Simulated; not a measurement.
# Se_O in CaO (Fm-3m), charge 0

How does the lattice of CaO (Fm-3m) respond to Se_O at charge 0, and which states lie at the filling edge? The model is a cell of 54 host atoms with 1 O taken out and 1 Se put in.

Program: an electronic-structure code. Level of theory: plane-wave PAW DFT, r2SCAN; relaxation and single points of a defect supercell. Results are calculated unless marked as measured.

### Step 1. The starting structure

The cell holds 54 atoms: 27 Ca, 26 O and 1 Se. Cell: a = 10.173 Å, b = 10.173 Å, c = 10.173 Å, α = 60.0°, β = 60.0°, γ = 60.0°. It derives from CaO (space group Fm-3m). Nearest the centre at fractional (0.500, 0.500, 0.500): Se28 at 0.00 Å, Ca51 at 2.40 Å, Ca47 at 2.40 Å, Ca35 at 2.40 Å, Ca45 at 2.40 Å, Ca29 at 2.40 Å, Ca33 at 2.40 Å, O22 at 3.39 Å.

Coordinates:

```xyz
54
Lattice="0.0000 7.1931 7.1931 7.1931 0.0000 7.1931 7.1931 7.1931 0.0000" Properties=species:S:1:pos:R:3 pbc="T T T"
Ca    0.0000    0.0000    0.0000
O     2.3977    2.3977    2.3977
Ca    2.3977    2.3977    0.0000
O     4.7954    4.7954    2.3977
Ca    4.7954    4.7954    0.0000
O     7.1931    7.1931    2.3977
Ca    2.3977    0.0000    2.3977
O     4.7954    2.3977    4.7954
Ca    4.7954    2.3977    2.3977
O     7.1931    4.7954    4.7954
Ca    7.1931    4.7954    2.3977
O     9.5908    7.1931    4.7954
Ca    4.7954    0.0000    4.7954
O     7.1931    2.3977    7.1931
Ca    7.1931    2.3977    4.7954
O     9.5908    4.7954    7.1931
Ca    9.5908    4.7954    4.7954
O    11.9885    7.1931    7.1931
Ca    0.0000    2.3977    2.3977
O     2.3977    4.7954    4.7954
Ca    2.3977    4.7954    2.3977
O     4.7954    7.1931    4.7954
Ca    4.7954    7.1931    2.3977
O     7.1931    9.5908    4.7954
Ca    2.3977    2.3977    4.7954
O     4.7954    4.7954    7.1931
Ca    4.7954    4.7954    4.7954
Se    7.1931    7.1931    7.1931
Ca    7.1931    7.1931    4.7954
O     9.5908    9.5908    7.1931
Ca    4.7954    2.3977    7.1931
O     7.1931    4.7954    9.5908
Ca    7.1931    4.7954    7.1931
O     9.5908    7.1931    9.5908
Ca    9.5908    7.1931    7.1931
O    11.9885    9.5908    9.5908
Ca    0.0000    4.7954    4.7954
O     2.3977    7.1931    7.1931
Ca    2.3977    7.1931    4.7954
O     4.7954    9.5908    7.1931
Ca    4.7954    9.5908    4.7954
O     7.1931   11.9885    7.1931
Ca    2.3977    4.7954    7.1931
O     4.7954    7.1931    9.5908
Ca    4.7954    7.1931    7.1931
O     7.1931    9.5908    9.5908
Ca    7.1931    9.5908    7.1931
O     9.5908   11.9885    9.5908
Ca    4.7954    4.7954    9.5908
O     7.1931    7.1931   11.9885
Ca    7.1931    7.1931    9.5908
O     9.5908    9.5908   11.9885
Ca    9.5908    9.5908    9.5908
O    11.9885   11.9885   11.9885
```

The host's dielectric constants go in as inputs: 3.85 for the electrons alone, 16.67 with the ions, computed on the host (DFPT, PBEsol, on the r2SCAN cell), and a cell off the functional's own equilibrium shifts the ionic part.

The cell's shortest repeat is 10.2 Å.

### Step 2. Geometry, r2SCAN

Random displacements of about 0.05 Å break the site symmetry at the start, so that the relaxation can reach a distorted minimum if there is one. Forces are taken at one point at (¼, ¼, ¼).

q0.relax/input.yaml

```yaml
crystal:
  lattice:
    - [0.0, 2.39769239, 2.39769239]
    - [2.39769239, 0.0, 2.39769239]
    - [2.39769239, 2.39769239, 0.0]
  atoms:
    - { symbol: Ca, position: [0.0, 0.0, 0.0] }
    - { symbol: O, position: [0.5, 0.5, 0.5] }
  supercell: [3, 3, 3]
  defects: [{ substitution: { at: 27, symbol: Se } }]
basis:
  ecutwfc: 500
  xc_grid: 2
hamiltonian:
  xc: r2scan
  pseudopotentials: { kind: paw, paw: { folder: soft_1 } }
kpoints:
  mp_grid: { grid: [1, 1, 1], shift: [0.25, 0.25, 0.25] }
scf:
  occupations: { method: fixed }
  max_iter: 80
output:
  forces: true
  charged_corrections: { epsilon: 3.85, static_epsilon: 16.67 }
relax:
  f_tol: 0.02
  max_steps: 80
  random_displacement: { amplitude: 0.05, seed: 1523 }
checkpoint:
  write: "../q0.relax.run"
  compress: false
  write_wavefunctions: true
  write_every: 100000
```

Started as:

```bash
dft run input.yaml --threads 4 --pin off --max-ram 15073MiB --backend cpu --events-out ev --progress --plain --runs-dir out
```

Numbers of over 12 decimals in the logs are rounded to 6 here.

What it wrote:

```text
[... repeated set-up lines and file paths are left out, and long positions are rounded to six places ...]
Engine: dft, aarch64-unknown-linux-gnu
Pseudopotentials: kind: paw
Pseudopotential: Ca, paw, valence charge 10, recommended cutoff 500 eV (meta_gga), soft_1/Ca.paw
Pseudopotential: O, paw, valence charge 6, recommended cutoff 500 eV (meta_gga), soft_1/O.paw
Pseudopotential: Se, paw, valence charge 16, recommended cutoff 500 eV (meta_gga), soft_1/Se.paw
Functional definition: r2SCAN
  parameter k0 = 0.174
  parameter k1 = 0.065
  parameter a1 = 4.9479
  exchange = r2scan_x(k0 = k0, k1 = k1, a1 = a1)
  correlation = r2scan_c
Crystal: 54 atoms, lattice volume = 744.345 Å³
Basis set: ecut = 500 eV, 18883 PW (Γ), exchange–correlation on 150×150×150 points (8 copies of the dense FFT grid, shifted against one another)
Bands: 275, of which v1, the nominal top of the filled ones, is band 221 counted from 1 (220 counted from 0)
Symmetry: 1 space group operations
k-points: 1
Non-local potential: Ca, projectors of the file, l = 0: 3, l = 1: 2, l = 2: 2
Non-local potential: O, projectors of the file, l = 0: 2, l = 1: 2, l = 2: 1
Non-local potential: Se, projectors of the file, l = 0: 2, l = 1: 2, l = 2: 3, l = 3: 1
PAW form: soft (Blöchl's): semilocal exchange-correlation on the pseudo side does not see the compensation charge
PAW frozen core: Ca, regenerated for the run's functional (the file was generated under x = pbe(κ = 0.804, μ = 0.219515), c = pbe(β = 0.066725))
PAW frozen core: O, regenerated for the run's functional (the file was generated under x = pbe(κ = 0.804, μ = 0.219515), c = pbe(β = 0.066725))
PAW frozen core: Se, regenerated for the run's functional (the file was generated under x = pbe(κ = 0.804, μ = 0.219515), c = pbe(β = 0.066725))
PAW one-centre angular grid: Ca, 302 points (default); XC on 160 Gauss nodes
PAW one-centre angular grid: O, 302 points (default); XC on 160 Gauss nodes
PAW one-centre angular grid: Se, 590 points (default); XC on 160 Gauss nodes
Initial density: superposition of atomic densities (chi_scale 0.1, normalization cell, long waves kept (reshape's long-wave potential 0.08 eV rms))
Initial wavefunctions: pseudopotential atomic-orbital guess
Functional: x = r2scan, c = r2scan; τ floored in thin density (d = 2e-4 eV/Å³)
SCF iter   1: F=—  HF=-69548.912848 eV  |F-HF|=—  |Δ(HF+E_count)|=         —  Δρ=8.94e-2  dr2=5.31e1  dr2_τ=1.31e0  ethr=3.10e-3  ⟨swp⟩=5.0  Hψ=989  notcnv=0  defer=54
preconditioner: auto → Resta (q_TF=auto, 2.501 Å⁻¹)  ε∞=3.1  [insulator: Δε(μ)=2.626 eV  Ē_g=18.153 eV  n_scr=180 (ndim 8)  ℏωp=26.5 eV  f_vac=0.000  ε∞_Penn≈3.1]
SCF iter   2: F=—  HF=-69543.514265 eV  |F-HF|=—  |Δ(HF+E_count)|=    5.40e0  Δρ=3.72e-2  dr2=1.11e1  dr2_τ=1.71e0  ethr=3.10e-3  ⟨swp⟩=3.0  Hψ=527  notcnv=0  defer=51
SCF iter   3: F=—  HF=-69543.081678 eV  |F-HF|=—  |Δ(HF+E_count)|=   4.33e-1  Δρ=1.82e-2  dr2=2.52e0  dr2_τ=1.63e-1  ethr=2.52e-3  ⟨swp⟩=2.0  Hψ=369  notcnv=0  defer=50
SCF iter   4: F=—  HF=-69544.006382 eV  |F-HF|=—  |Δ(HF+E_count)|=   9.25e-1  Δρ=4.45e-3  dr2=1.21e-1  dr2_τ=1.00e-2  ethr=5.69e-4  ⟨swp⟩=4.0  Hψ=444  notcnv=0  defer=51
SCF iter   5: F=—  HF=-69544.051231 eV  |F-HF|=—  |Δ(HF+E_count)|=   4.48e-2  Δρ=1.47e-3  dr2=1.24e-2  dr2_τ=1.50e-3  ethr=2.74e-5  ⟨swp⟩=4.0  Hψ=523  notcnv=0  defer=52
SCF iter   6: F=—  HF=-69544.049893 eV  |F-HF|=—  |Δ(HF+E_count)|=   1.34e-3  Δρ=4.91e-4  dr2=1.14e-3  dr2_τ=1.91e-4  ethr=2.81e-6  ⟨swp⟩=2.0  Hψ=450  notcnv=0  defer=52
SCF iter   7: F=—  HF=-69544.051889 eV  |F-HF|=—  |Δ(HF+E_count)|=   2.00e-3  Δρ=1.02e-4  dr2=4.54e-5  dr2_τ=8.12e-6  ethr=2.58e-7  ⟨swp⟩=2.0  Hψ=498  notcnv=0  defer=52
SCF iter   8: F=-69544.051923 eV  HF=-69544.051922 eV  |F-HF|=8.04e-7  |Δ(HF+E_count)|=   3.31e-5  Δρ=3.01e-5  dr2=3.87e-6  dr2_τ=6.09e-7  ethr=2.26e-9  ⟨swp⟩=4.0  Hψ=942  notcnv=0
SCF 1 converged in 8 iterations: F = -69544.051923 eV  dr2 = 3.87e-6
  greatest PAW one-centre occupation: 1.000 electrons in one spin orbital (limit 2), on the Se atom at site 27 (counted from 0), in its partial waves of l = 2
relax step   1: F+E_penalty+E_count = -69544.05192287 eV  Δ(F+E_penalty+E_count) = +0.000e0 eV  max|allowed force component| = 6.022e0 eV/Å  Δτ_max = 0.0000 Å  (8 SCF iters, dr2 threshold 1.00e-5 eV, accepted)
[... the SCF cycles and remarks between the steps are left out from here to the last step ...]
relax step   2: F+E_penalty+E_count = -69547.09289085 eV  Δ(F+E_penalty+E_count) = -3.041e0 eV  max|allowed force component| = 9.400e-1 eV/Å  Δτ_max = 0.1949 Å  (6 SCF iters, dr2 threshold 1.00e-4 eV, accepted)
relax step   3: F+E_penalty+E_count = -69547.43314747 eV  Δ(F+E_penalty+E_count) = -3.403e-1 eV  max|allowed force component| = 3.410e-1 eV/Å  Δτ_max = 0.1183 Å  (6 SCF iters, dr2 threshold 5.52e-5 eV, accepted)
relax step   4: F+E_penalty+E_count = -69547.54709155 eV  Δ(F+E_penalty+E_count) = -1.139e-1 eV  max|allowed force component| = 1.193e-1 eV/Å  Δτ_max = 0.0407 Å  (5 SCF iters, dr2 threshold 7.27e-6 eV, accepted)
relax step   5: F+E_penalty+E_count = -69547.55016034 eV  Δ(F+E_penalty+E_count) = -3.069e-3 eV  max|allowed force component| = 4.006e-3 eV/Å  Δτ_max = 0.0054 Å  (5 SCF iters, dr2 threshold 1.74e-6 eV, accepted)
iter 1 solved again at ethr=1.28e-10 eV; its pass at ethr=3.10e-3 eV (dr2=5.64e-7 eV) is discarded
SCF iter   1: F=—  HF=-69547.550161 eV  |F-HF|=—  |Δ(HF+E_count)|=         —  Δρ=8.06e-6  dr2=5.62e-7  dr2_τ=7.27e-8  ethr=1.28e-10  ⟨swp⟩=1.0  Hψ=675  notcnv=0  defer=51
SCF iter   2: F=—  HF=-69547.550161 eV  |F-HF|=—  |Δ(HF+E_count)|=   7.02e-8  Δρ=3.56e-6  dr2=1.11e-7  dr2_τ=1.33e-8  ethr=1.27e-10  ⟨swp⟩=2.0  Hψ=448  notcnv=0  defer=51
SCF iter   3: F=-69547.550161 eV  HF=-69547.550161 eV  |F-HF|=4.47e-9  |Δ(HF+E_count)|=   1.70e-8  Δρ=2.03e-6  dr2=3.39e-8  dr2_τ=2.96e-9  ethr=2.26e-11  ⟨swp⟩=3.0  Hψ=721  notcnv=0
SCF 6 converged in 3 iterations: F = -69547.550161 eV  dr2 = 3.39e-8
relax step   6: F+E_penalty+E_count = -69547.55016058 eV  Δ(F+E_penalty+E_count) = -2.466e-7 eV  max|allowed force component| = 3.962e-3 eV/Å  Δτ_max = 0.0000 Å  (3 SCF iters, accepted)
NSCF: frozen V_eff on 1 k-points
the band table was solved once a step of the walk had ended and its energy, with any forces and stress, was formed, with the checks that follow a solve (1252 applications of the Hamiltonian). They found nothing against the state; [...]
iter 1 solved again at ethr=7.71e-12 eV; its pass at ethr=3.10e-3 eV (dr2=3.41e-8 eV) is discarded
SCF iter   1: F=—  HF=-69547.550161 eV  |F-HF|=—  |Δ(HF+E_count)|=         —  Δρ=2.03e-6  dr2=3.40e-8  dr2_τ=2.96e-9  ethr=7.71e-12  ⟨swp⟩=1.0  Hψ=766  notcnv=0
SCF iter   2: F=-69547.550161 eV  HF=-69547.550161 eV  |F-HF|=3.01e-9  |Δ(HF+E_count)|=   6.14e-9  Δρ=1.24e-6  dr2=1.28e-8  dr2_τ=8.82e-10  ethr=7.68e-12  ⟨swp⟩=3.0  Hψ=555  notcnv=0
SCF 7 converged in 2 iterations: F = -69547.550161 eV  dr2 = 1.28e-8
NSCF: frozen V_eff on 1 k-points
the band table was solved once a step of the walk had ended and its energy, with any forces and stress, was formed, with the checks that follow a solve (878 applications of the Hamiltonian). They found nothing against the state; [...]
SCF converged after 2 iterations
Free energy (F): -69547.550161 eV
Harris-Foulkes:  -69547.550161 eV  (|F-HF|=3.01e-9)
Internal energy: -69547.550161 eV  (E = F + TS)
E sigma→0 (E₀):  -69547.550161 eV
Fermi energy:    7.987157 eV
--- Per-component energies (eV) ---
  E_band       = -3291.924111
  E_kinetic    = 11490.183040
  E_local      = -26097.018619  (includes V_loc(G=0)·N_el)
  E_nonlocal   = 3410.386937
  E_hartree    = 9191.844794
  E_xc         = -5423.061979
  E_vxc        = -7701.783611  (∫ρ·V_xc dr)
  E_paw        = -29944.848289  (= ΣΔE_a)
  E_vpaw       = -3247.659073  (= ΣTr[D̂ρ^β])
  E_aug_tail   = 0.007034  (compensation charges beyond the density's cutoff)
  E_vtau       = 470.270634  (kinetic-family band-sum trace: ∫τ·v_τ [+ j·A + Jᵃ·Aᵃ] dr)
  E_ewald      = -32166.489880
  E_core_change = -8.553199  (= ΣΔE_core)
  E_smearing   = -0.000000  (= −TS)
  E_closure    = -0.000000  (closes the sum)
  Σ components = -69547.550161   (vs F -69547.550161, Δ=0.00e0)
--- Forces (eV/Å), atoms counted from 1 ---
  atom   1  Ca    -0.00182813     0.00132179    -0.00051442
  atom   2  O     -0.00058856     0.00113510    -0.00021582
  [... 9 atoms left out ...]
  atom  12  O      0.00028521     0.00147921    -0.00186182
  [... 15 atoms left out ...]
  atom  28  Se     0.00014021    -0.00005223     0.00000787
  atom  29  Ca    -0.00022751     0.00311712    -0.00132770
  atom  30  O     -0.00010077    -0.00007084    -0.00173632
  [... 1 atom left out ...]
  atom  32  O     -0.00063047     0.00153286    -0.00004564
  atom  33  Ca     0.00138099    -0.00043717     0.00103763
  [... 1 atom left out ...]
  atom  35  Ca    -0.00015262    -0.00099406    -0.00067743
  [... 9 atoms left out ...]
  atom  45  Ca    -0.00293428     0.00262968    -0.00011625
  [... 1 atom left out ...]
  atom  47  Ca    -0.00360099     0.00297109    -0.00275390
  [... 3 atoms left out ...]
  atom  51  Ca    -0.00233586    -0.00202619     0.00005133
  [... 3 atoms left out ...]
  max |Σ_I F_I| component: 6.62e-2 eV/Å
--- Band table (eV) ---
  k-point 0: bands = ["-37.3953", "-37.3953", "-37.3808", "-37.3780", [... 267 left out ...] "16.0456", "16.0763", "16.0764", "16.1445"]
--- Relaxed structure (6 steps of the walk, 6 accepted, 0 SCFs on fresh bases) ---
  F+E_penalty+E_count = -69547.55016058 eV   max|allowed force component| = 3.962e-3 eV/Å
  atoms:
    - { symbol: Ca, position: [0.000518, -0.000976, 0.000444] }
    - { symbol: O, position: [0.167009, 0.165364, 0.166896] }
    [... 9 atoms left out ...]
    - { symbol: O, position: [0.162698, 0.498973, 0.838328] }
    [... 15 atoms left out ...]
    - { symbol: Se, position: [0.500533, 0.499019, 0.500431] }
    - { symbol: Ca, position: [0.319570, 0.318050, 0.681496] }
    - { symbol: O, position: [0.500550, 0.498963, 0.838309] }
    [... 1 atom left out ...]
    - { symbol: O, position: [0.500557, 0.836858, 0.162544] }
    - { symbol: Ca, position: [0.319592, 0.680049, 0.319465] }
    [... 1 atom left out ...]
    - { symbol: Ca, position: [0.319475, 0.679945, 0.681432] }
    [... 9 atoms left out ...]
    - { symbol: Ca, position: [0.681611, 0.318054, 0.319478] }
    [... 1 atom left out ...]
    - { symbol: Ca, position: [0.681484, 0.317980, 0.681402] }
    [... 3 atoms left out ...]
    - { symbol: Ca, position: [0.681526, 0.679953, 0.319417] }
    [... 3 atoms left out ...]
```

The job ended after 98 s (4 threads of Arm Neoverse V1, shared host; peak memory 2 GiB; 6.2 min of CPU time).

Relaxation path:

| step | energy less that of the first step (eV) | largest force component (eV/Å) |
| --- | --- | --- |
| 1 | 0.0000 | 6.0221 |
| 2 | -3.0410 | 0.9400 |
| 3 | -3.3812 | 0.3410 |
| 4 | -3.4952 | 0.1193 |
| 5 | -3.4982 | 0.0040 |
| 6 | -3.4982 | 0.0040 |

The atoms that moved most (Å, from the sites as typed, ahead of the random displacement, the mean shift of all atoms taken out):

| atom | dx | dy | dz | length |
| --- | --- | --- | --- | --- |
| Ca33 | 0.001 | -0.206 | 0.001 | 0.206 |
| Ca35 | 0.206 | -0.001 | -0.001 | 0.206 |
| Ca51 | 0.000 | -0.001 | 0.206 | 0.206 |
| Ca29 | 0.001 | 0.000 | -0.206 | 0.206 |
| Ca45 | -0.205 | 0.001 | 0.001 | 0.205 |
| Ca47 | 0.000 | 0.205 | 0.000 | 0.205 |
| O14 | 0.000 | -0.049 | 0.000 | 0.049 |
| O18 | 0.049 | 0.000 | 0.000 | 0.049 |

The largest force component ends at 0.0040 eV/Å, within the tolerance of 0.02 eV/Å. The energy fell by 3.50 eV, counted from the randomly displaced start.

Neighbours of Se28 at the end:

| atom | distance (Å) |
| --- | --- |
| Ca33 | 2.603 |
| Ca45 | 2.603 |
| Ca47 | 2.603 |
| Ca35 | 2.603 |
| Ca51 | 2.603 |
| Ca29 | 2.603 |
| O16 | 3.437 |
| O34 | 3.437 |
| O10 | 3.437 |
| O30 | 3.437 |
| O32 | 3.437 |
| O46 | 3.437 |
| O12 | 3.437 |
| O26 | 3.437 |
| O22 | 3.437 |
| O44 | 3.437 |

(Continued in part 2 of 2.)

[Logs are printed without paths, hosts, clocks, repeated set-up lines and the standing remarks that a program may print on its own settings, such as how far it seeks lower states.]

[Hosts, paths, dates, database ids (printed as entryN), source tags and the programs' standing remarks are cut or masked in the printed files.]

[A defect's name tells the site on which it was built; relaxed atoms can leave that site.]

[For some hosts the program warned that the k-mesh of the response run may be too coarse for force constants and the static dielectric constant; such warnings are not shown here.]
